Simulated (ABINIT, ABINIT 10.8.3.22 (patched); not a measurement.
**GaP (F-43m): making up for missing bands**

Can a closure trick stand in for empty bands in GW on GaP (F-43m)?

Program: ABINIT 10.8.3.22 (patched build). Level of theory: LDA and many-body steps on it, plane waves. Results are calculated unless marked as measured.

### Step 1. Set-up

It takes space group F-43m (No. 216, cubic). Conventional cell: a = 5.450 Å, b = 5.450 Å, c = 5.450 Å, α = 90.00°, β = 90.00°, γ = 90.00°. Nearest to Ga lie 4 P at 2.36 Å. Nearest to P lie 4 Ga at 2.36 Å. Farther neighbours are not listed.

The cell and positions come from the Crystallography Open Database and are kept as given unless a step says otherwise.

### Step 2. Empty states on the mesh, 4×4×4 mesh, 55 bands

This step: ABINIT 10.8.3.22 (patched build); DFT, LDA, plane waves, norm-conserving pseudopotentials.

The sums over transitions need many empty states on a uniform mesh; this step solves for them.

The input, run.abi:

```
acell 3*1.0 Angstrom
rprim 
  0.000000000000 2.725250000000 2.725250000000
  2.725250000000 0.000000000000 2.725250000000
  2.725250000000 2.725250000000 0.000000000000
ntypat 2
znucl 31 15
natom 2
typat 1 2
xred 
  0.000000000000 0.000000000000 0.000000000000
  0.250000000000 0.250000000000 0.250000000000
pp_dirpath "pseudos"
pseudos "Ga.upf, P.upf"
ecut 36
ngkpt 4 4 4
nshiftk 1
shiftk 0 0 0
kptopt 1
chksymbreak 0
iscf -2
irdden 1
istwfk *1
nband 55
nbdbuf 4
tolwfr 1e-09
nstep 60
prtvol 0
indata_prefix "in"
outdata_prefix "out"
tmpdata_prefix "tmp"
```

The run is started by

```sh
$ abinit run.abi > log
```

Numbers of over 12 decimals in the logs are rounded to 6 here.

What it wrote:

```text
.Version 10.8.3.22 of ABINIT. v10.8.2 released Aug 2026.

 Symmetries : space group F-4 3 m (#216); Bravais cF (face-center cubic)
[... echo of the input left out ...]
== DATASET  1 ==================================================================
-   mpi_nproc: 1, omp_nthreads: -1 (-1 if OMP is not activated)

--- !DatasetInfo
iteration_state: {dtset: 1, }
dimensions: {natom: 2, nkpt: 8, mband: 55, nsppol: 1, nspinor: 1, nspden: 1, mpw: 2832, }
cutoff_energies: {ecut:  36.0, pawecutdg:  -1.0, }
[...]
1.58014    1.58014    1.60994    1.60994    1.60994    1.71684    1.71684    1.71684
   1.77952    1.80304    1.80304    1.80304    1.82261    1.82261    1.82261    1.83911
   1.83911    1.83911    1.87360    1.87360    1.87360    1.87740    1.87740
 prteigrs : prtvol=0 or 1, do not print more k-points.

== END DATASET(S) ==============================================================
================================================================================

 -outvars: echo values of variables after computation  --------
            nband          55
             nkpt           8
          spgroup         216
 [... the other variables as echoed above ...]

 Calculation completed.
```

It took 29 s on 1 MPI rank of Arm Neoverse V1, shared host; peak memory 0.07 GiB.

This step gave:

- gap: 1.498 eV
- k of the valence top: 0, 0, 0
- k of the conduction bottom: 0.5, 0, 0
- least direct gap: 1.601 eV
- k points computed: 8
- lowest point of the top converged band, above the valence top: 46.77 eV

On this mesh the gap is 1.498 eV.

The density comes from a self-consistent run that is not shown.

### Step 3. Screening, 4×4×4 mesh, 51 bands, screening to 122.5 eV

The RPA dielectric matrix is built and inverted for each q.

This step: RPA screening on LDA, plane waves, norm-conserving pseudopotentials.

run.abi, as its differences from that of step 2:

```diff
@@ -20,10 +20,11 @@
 chksymbreak 0
-iscf -2
-irdden 1
 istwfk *1
-nband 55
-nbdbuf 4
-tolwfr 1e-09
-nstep 60
-prtvol 0
+occopt 1
+irdwfk 1
+optdriver 3
+nband 51
+ecuteps 4.5
+inclvkb 2
+awtr 1
+symchi 1
 indata_prefix "in"
```

The run is started by

```sh
$ abinit run.abi > log
```

What it wrote:

```text
.Version 10.8.3.22 of ABINIT. v10.8.2 released Aug 2026.

 Symmetries : space group F-4 3 m (#216); Bravais cF (face-center cubic)
[... echo of the input left out ...]
== DATASET  1 ==================================================================
-   mpi_nproc: 1, omp_nthreads: -1 (-1 if OMP is not activated)

--- !DatasetInfo
iteration_state: {dtset: 1, }
dimensions: {natom: 2, nkpt: 8, mband: 51, nsppol: 1, nspinor: 1, nspden: 1, mpw: 2832, }
cutoff_energies: {ecut:  36.0, pawecutdg:  -1.0, }
electrons: {nelect:   1.80000000E+01, charge:   0.00000000E+00, occopt:   1.00000000E+00, tsmear:   1.00000000E-02, }

 SCREENING: Calculation of the susceptibility and dielectric matrices

 Based on a program developped by R.W. Godby, V. Olevano, G. Onida, and L. Reining.
 Incorporated in ABINIT by V. Olevano, G.-M. Rignanese, and M. Torrent.
.Using double precision arithmetic ; gwpc =  8

[... cell and pseudopotentials left out ...]
--------------------------------------------------------------------------------

 ==== K-mesh for the wavefunctions ====
 Number of points in the irreducible wedge :     8
[... list of points left out ...]
 Together with 24 symmetry operations and time-reversal symmetry
 yields    64 points in the full Brillouin Zone.

 ==== Q-mesh for the screening function ====
 Number of points in the irreducible wedge :     8
[... list of points left out ...]
 Together with 24 symmetry operations and time-reversal symmetry
 yields    64 points in the full Brillouin Zone.

 setmesh: FFT mesh size selected  =    27x   27x   27
          total number of points  =        19683

 vcoul_init : cutoff-mode = AUXILIARY_FUNCTION
 q-points for optical limit:   1
     1)      0.000010    0.000020    0.000030

- screening: taking advantage of time-reversal symmetry
- Maximum band index for partially occupied states nbvw = 9
- Remaining bands to be divided among processors   nbcw = 42
- Number of bands treated by each node ~42

 Number of electrons calculated from density =   18.0000; Expected =   18.0000
 average of density, n =  0.065891
 r_s =    1.5359
 omega_plasma =   24.7610 [eV]

 calculating chi0 at frequencies [eV] :
  1    0.000000E+00    0.000000E+00
  2    0.000000E+00    2.476105E+01

--------------------------------------------------------------------------------
  q-point number  1        q = ( 0.000000, 0.000000, 0.000000) [r.l.u.]
--------------------------------------------------------------------------------
[... chi0 elements left out ...]
 For q-point:  0.000010 0.000020 0.000030
  dielectric constant =  20.8974
  dielectric constant without local fields =  22.6453

  Average fulfillment of the sum rule on Im[epsilon] for q-point    1 :     45.29  [%]
[... wings left out ...]
  q-point number  2        q = ( 0.250000, 0.000000, 0.000000) [r.l.u.]
--------------------------------------------------------------------------------
[... chi0 elements left out ...]
  Average fulfillment of the sum rule on Im[epsilon] for q-point    2 :     57.48  [%]

 [... 6 further q-points ...]
```

It took 25 s on 1 MPI rank; peak memory 0.21 GiB.

This step gave:

| Property | Result |
| --- | --- |
| ε∞ with local fields, on this mesh, along the program's q direction | 20.90 |
| the same without local fields | 22.65 |
| plasma frequency | 24.76 eV |
| plane waves in the screening matrix | 137 |

Local fields lower ε∞ by 8 %. On a Γ-centred mesh this coarse the value itself is usually too large, while a short band sum pulls it down.

### Step 4. 51 bands

The self-energy is evaluated for the states that the input lists, and the levels follow from it, in one-shot runs by the linearised quasiparticle equation.

This step: G0W0 on LDA, plane waves, norm-conserving pseudopotentials.

run.abi, as its differences from that of step 3:

```diff
@@ -23,8 +23,17 @@
 irdwfk 1
-optdriver 3
+optdriver 4
 nband 51
+gwcalctyp 0
+ecutsigx 36
+symsigma 1
+nkptgw 2
+kptgw 
+  0.0000000000 0.0000000000 0.0000000000
+  0.5000000000 0.0000000000 0.0000000000
+bdgw 
+  7 13
+  8 12
 ecuteps 4.5
-inclvkb 2
-awtr 1
-symchi 1
+irdscr 1
+ppmodel 1
 indata_prefix "in"
```

The run is started by

```sh
$ abinit run.abi > log
```

What it wrote:

```text
.Version 10.8.3.22 of ABINIT. v10.8.2 released Aug 2026.

 Symmetries : space group F-4 3 m (#216); Bravais cF (face-center cubic)
[... echo of the input left out ...]
== DATASET  1 ==================================================================
-   mpi_nproc: 1, omp_nthreads: -1 (-1 if OMP is not activated)

--- !DatasetInfo
iteration_state: {dtset: 1, }
dimensions: {natom: 2, nkpt: 8, mband: 51, nsppol: 1, nspinor: 1, nspden: 1, mpw: 2832, }
cutoff_energies: {ecut:  36.0, pawecutdg:  -1.0, }
electrons: {nelect:   1.80000000E+01, charge:   0.00000000E+00, occopt:   1.00000000E+00, tsmear:   1.00000000E-02, }

 SIGMA: Calculation of the GW corrections

 Based on a program developped by R.W. Godby, V. Olevano, G. Onida, and L. Reining.
 Incorporated in ABINIT by V. Olevano, G.-M. Rignanese, and M. Torrent.
.Using double precision arithmetic ; gwpc =  8

[... cell and pseudopotentials left out ...]
--------------------------------------------------------------------------------

 ==== K-mesh for the wavefunctions ====
 Number of points in the irreducible wedge :     8
[... list of points left out ...]
 Together with 24 symmetry operations and time-reversal symmetry
 yields    64 points in the full Brillouin Zone.

 ==== Q-mesh for screening function ====
 Number of points in the irreducible wedge :     8
[... list of points left out ...]
 Together with 24 symmetry operations and time-reversal symmetry
 yields    64 points in the full Brillouin Zone.

 vcoul_init : cutoff-mode = AUXILIARY_FUNCTION
 q-points for optical limit:   1
     1)      0.000010    0.000020    0.000030
 setmesh: FFT mesh size selected  =    40x   40x   40
          total number of points  =        64000

 Number of electrons calculated from density =   18.0000; Expected =   18.0000
 average of density, n =  0.065891
 r_s =    1.5359
 omega_plasma =   24.7610 [eV]

 === KS Band Gaps ===
  >>>> For spin  1
   Minimum direct gap =   1.6009 [eV], located at k-point      :   0.0000  0.0000  0.0000
   Fundamental gap    =   1.4979 [eV], Top of valence bands at :   0.0000  0.0000  0.0000
                                       Bottom of conduction at :   0.5000  0.0000  0.0000
 SIGMA fundamental parameters:
 PLASMON POLE MODEL  1
 number of plane-waves for SigmaX                 2741
 number of plane-waves for SigmaC and W            137
 number of plane-waves for wavefunctions          2741
 number of bands                                    51
 number of independent spin polarizations            1
 number of spinorial components                      1
 number of k-points in IBZ                           8
 number of q-points in IBZ                           8
 number of symmetry operations                      24
 number of k-points in BZ                           64
 number of q-points in BZ                           64
 number of frequencies for dSigma/dE                 9
 frequency step for dSigma/dE [eV]                0.25
 number of omega for Sigma on real axis              0
 max omega for Sigma on real axis  [eV]           0.00
 zcut for avoiding poles [eV]                     0.10

 EPSILON^-1 parameters (SCR file):
 dimension of the eps^-1 matrix on file            137
 dimension of the eps^-1 matrix used               137
 number of plane-waves for wavefunctions          2741
 number of bands                                    51
 number of q-points in IBZ                           8
 number of frequencies                               2
 number of real frequencies                          1
 number of imag frequencies                          1

 matrix elements of self-energy operator (all in [eV])

 Perturbative Calculation

--- !SelfEnergy_ee
iteration_state: {dtset: 1, }
kpoint     : [   0.000,    0.000,    0.000, ]
spin       : 1
KS_gap     :    1.601
QP_gap     :    2.334
Delta_QP_KS:    0.733
data: !SigmaeeData |
     Band     E0 <VxcDFT>   SigX SigC(E0)      Z dSigC/dE  Sig(E)    E-E0       E
        7   4.218 -12.789 -14.604   1.510   0.781  -0.280 -13.027  -0.238   3.979
        8   4.218 -12.789 -14.604   1.510   0.781  -0.280 -13.027  -0.238   3.979
        9   4.218 -12.789 -14.604   1.510   0.781  -0.280 -13.027  -0.238   3.979
       10   5.818 -12.622  -8.023  -3.970   0.786  -0.272 -12.127   0.495   6.313
       11   8.009 -11.176  -6.827  -3.878   0.794  -0.260 -10.802   0.374   8.382
       12   8.009 -11.176  -6.827  -3.878   0.794  -0.260 -10.802   0.374   8.382
[...]
--- !SelfEnergy_ee
iteration_state: {dtset: 1, }
kpoint     : [   0.500,    0.000,    0.000, ]
spin       : 1
KS_gap     :    2.627
QP_gap     :    3.512
Delta_QP_KS:    0.885
data: !SigmaeeData |
     Band     E0 <VxcDFT>   SigX SigC(E0)      Z dSigC/dE  Sig(E)    E-E0       E
[...]
10   5.715 -11.766  -7.409  -3.729   0.794  -0.260 -11.268   0.498   6.214
       11   8.848 -10.793  -5.927  -4.207   0.803  -0.246 -10.264   0.529   9.378
       12   8.848 -10.793  -5.927  -4.207   0.803  -0.246 -10.264   0.529   9.378

== END DATASET(S) ==============================================================
================================================================================

 -outvars: echo values of variables after computation  --------
           etotal      0.0000000000E+00
            nband          51
             nkpt           8
          spgroup         216
 [... the other variables as echoed above ...]

 Calculation completed.
```

It took 9.6 s on 1 MPI rank; peak memory 0.21 GiB.

Numbers from this step:

* G0W0 gap on the points computed: 2.235 eV
* starting gap on the mesh: 1.498 eV
* k of the valence top: 0, 0, 0
* k of the conduction bottom: 0.5, 0, 0
* Z at the valence top: 0.781
* Z at the conduction bottom: 0.794
* least direct G0W0 gap on the computed points: 2.334 eV

The gap on the mesh goes from 1.50 eV to 2.24 eV, a correction of +0.74 eV.

### Step 5. Screening, 4×4×4 mesh, 17 bands, screening to 122.5 eV

This step: RPA screening on LDA, plane waves, norm-conserving pseudopotentials.

run.abi, as its differences from that of step 4:

```diff
@@ -23,17 +23,8 @@
 irdwfk 1
-optdriver 4
-nband 51
-gwcalctyp 0
-ecutsigx 36
-symsigma 1
-nkptgw 2
-kptgw 
-  0.0000000000 0.0000000000 0.0000000000
-  0.5000000000 0.0000000000 0.0000000000
-bdgw 
-  7 13
-  8 12
+optdriver 3
+nband 17
 ecuteps 4.5
-irdscr 1
-ppmodel 1
+inclvkb 2
+awtr 1
+symchi 1
 indata_prefix "in"
```

The run is started by

```sh
$ abinit run.abi > log
```

What it wrote:

```text
.Version 10.8.3.22 of ABINIT. v10.8.2 released Aug 2026.

 Symmetries : space group F-4 3 m (#216); Bravais cF (face-center cubic)
[... echo of the input left out ...]
== DATASET  1 ==================================================================
-   mpi_nproc: 1, omp_nthreads: -1 (-1 if OMP is not activated)

--- !DatasetInfo
iteration_state: {dtset: 1, }
dimensions: {natom: 2, nkpt: 8, mband: 17, nsppol: 1, nspinor: 1, nspden: 1, mpw: 2832, }
cutoff_energies: {ecut:  36.0, pawecutdg:  -1.0, }
electrons: {nelect:   1.80000000E+01, charge:   0.00000000E+00, occopt:   1.00000000E+00, tsmear:   1.00000000E-02, }

 SCREENING: Calculation of the susceptibility and dielectric matrices

 Based on a program developped by R.W. Godby, V. Olevano, G. Onida, and L. Reining.
 Incorporated in ABINIT by V. Olevano, G.-M. Rignanese, and M. Torrent.
.Using double precision arithmetic ; gwpc =  8

[... cell and pseudopotentials left out ...]
--------------------------------------------------------------------------------

 ==== K-mesh for the wavefunctions ====
 Number of points in the irreducible wedge :     8
[... list of points left out ...]
 Together with 24 symmetry operations and time-reversal symmetry
 yields    64 points in the full Brillouin Zone.

 ==== Q-mesh for the screening function ====
 Number of points in the irreducible wedge :     8
[... list of points left out ...]
 Together with 24 symmetry operations and time-reversal symmetry
 yields    64 points in the full Brillouin Zone.

 setmesh: FFT mesh size selected  =    27x   27x   27
          total number of points  =        19683

 vcoul_init : cutoff-mode = AUXILIARY_FUNCTION
 q-points for optical limit:   1
     1)      0.000010    0.000020    0.000030

- screening: taking advantage of time-reversal symmetry
- Maximum band index for partially occupied states nbvw = 9
- Remaining bands to be divided among processors   nbcw = 8
- Number of bands treated by each node ~8

 Number of electrons calculated from density =   18.0000; Expected =   18.0000
 average of density, n =  0.065891
 r_s =    1.5359
 omega_plasma =   24.7610 [eV]

 calculating chi0 at frequencies [eV] :
  1    0.000000E+00    0.000000E+00
  2    0.000000E+00    2.476105E+01

--------------------------------------------------------------------------------
  q-point number  1        q = ( 0.000000, 0.000000, 0.000000) [r.l.u.]
--------------------------------------------------------------------------------
[... chi0 elements left out ...]
 For q-point:  0.000010 0.000020 0.000030
  dielectric constant =  20.6483
  dielectric constant without local fields =  22.5793

  Average fulfillment of the sum rule on Im[epsilon] for q-point    1 :     12.23  [%]
[... wings left out ...]
  q-point number  2        q = ( 0.250000, 0.000000, 0.000000) [r.l.u.]
--------------------------------------------------------------------------------
[... chi0 elements left out ...]
  Average fulfillment of the sum rule on Im[epsilon] for q-point    2 :     35.77  [%]

 [... 6 further q-points ...]
```

The job ended after 6.5 s (1 MPI rank; peak memory 0.14 GiB).

This step gave:

| Item | Value |
| --- | --- |
| ε∞ with local fields, on this mesh, along the program's q direction | 20.65 |
| the same without local fields | 22.58 |
| plasma frequency | 24.76 eV |
| plane waves in the screening matrix | 137 |

(Part 1 of 2 ends here.)

[Paths, hosts, dates, memory and timing lines, banners, echoed tables and standing remarks are left out of the program output.]

[Logs are printed without paths, hosts, clocks, repeated set-up lines and the standing remarks that a program may print on its own settings, such as how far it seeks lower states.]

[Runs of the session that timed out or met a known fault of the program may be left out.]

[Hosts, paths, dates, database ids (printed as entryN), source tags and the programs' standing remarks are cut or masked in the printed files.]

[G0W0 gaps are taken among the corrected bands and points alone; a level outside them can change the order at an edge.]

[Where the unnamed code stands beside ABINIT at settings called matched, ABINIT's density can come from a denser mesh and the files from another edition; pairs whose starting gaps differed by over 0.03 eV were left out, so agreement reads better than it is.]
